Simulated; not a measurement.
# GaSb (F-43m): free strain along [100] against strain, fitted and tested on a withheld row

The database entry behind the starting cell differs from later determinations by our own check (about 0.4 % long), so it need not match the best structure at ambient conditions.

System: GaSb (F-43m), 1 Ga and 1 Sb in the cell. From the study “GaSb (F-43m): modes against uniaxial strain along [001]”.

Method: DFT LDA, scalar-relativistic, plane waves, PAW; PAW set soft_1. Settings shared by all rows: cutoff 420 eV, 12×12×12 k-mesh, Gaussian occupations. Spin-orbit coupling is left out, which can matter for the heavy elements here. The PAW files were made for PBE; the program adapts parts of them to the functional of the run, but their partial waves stay those of PBE, an approximation that was not tested in this session. Only the zone centre was solved, so an instability at another wavevector cannot show here. The k mesh is shifted off Γ, so the gap on the mesh misses a band edge that lies there. The shift also lowers the symmetry that the program can use, which splits degenerate modes slightly; labels are left out.

Stress is positive in compression; energies are extrapolated to zero smearing, and E0 is that at rest; the edges not held and the atoms are relaxed in each cell; all runs use 12×12×12 k points and Gaussian smearing of 0.015 eV.

Results; the value marked ? is withheld:

```tsv
strain (%)	free strain along [100] (%)
-4	1.356
-3	0.998
-2	0.653
-1	0.319
0	0.000
1	-0.311
2	?
3	-0.894
4	-1.167
```

Q: Choose a law, fit it, and give the withheld free strain along [100] (strain = 2 %).

**Law.** A free edge answers a strain in proportion at first, so a cubic holds the ratio and its change. In symbols, y = c0 + c1 x + c2 x² + c3 x³, both in %, with free strain along [100] in %.

**Fit.** Least squares on 8 rows gives c0 = -0.0014025, c1 = -0.31518, c2 = 0.0059779 and c3 = -1.3192e-5.

```tsv
strain (%)	computed	fit	computed − fit
-4	1.356	1.3558	0.0002
-3	0.998	0.9983	-0.0003
-2	0.653	0.6530	0.0000
-1	0.319	0.3198	-0.0008
0	0.000	-0.0014	0.0014
1	-0.311	-0.3106	-0.0004
3	-0.894	-0.8935	-0.0005
4	-1.167	-1.1673	0.0003
```

At zero strain the ratio is −c1 = 0.315, the Poisson ratio for this pair of directions.

**Prediction.** At strain = 2 % the law predicts -0.6080 %. The computed value is -0.609 %, 0.0010 below the prediction (0.2 % of it). The row lies between fitted rows, so this is an interpolation. The miss is 1.7 times the rms residual of the fit, 0.0006.

Wall times in the study that this comes from, which may hold more runs than are used here (LDA, GaSb, 2 atoms, k-mesh 12×12×12, cutoff 420 eV), all on 4 threads of Intel Xeon Platinum 8375C at 2.90GHz (Ice Lake), shared host:

| run | runs | wall time |
| --- | --- | --- |
| cell relaxation | 10 | 10 to 36 s each |
| DFPT phonons | 9 | 28 to 87 s each |

[Logs are printed without paths, hosts, clocks, repeated set-up lines and the standing remarks that a program may print on its own settings, such as how far it seeks lower states.]

[Hosts, paths, dates, database ids (printed as entryN), source tags and the programs' standing remarks are cut or masked in the printed files.]
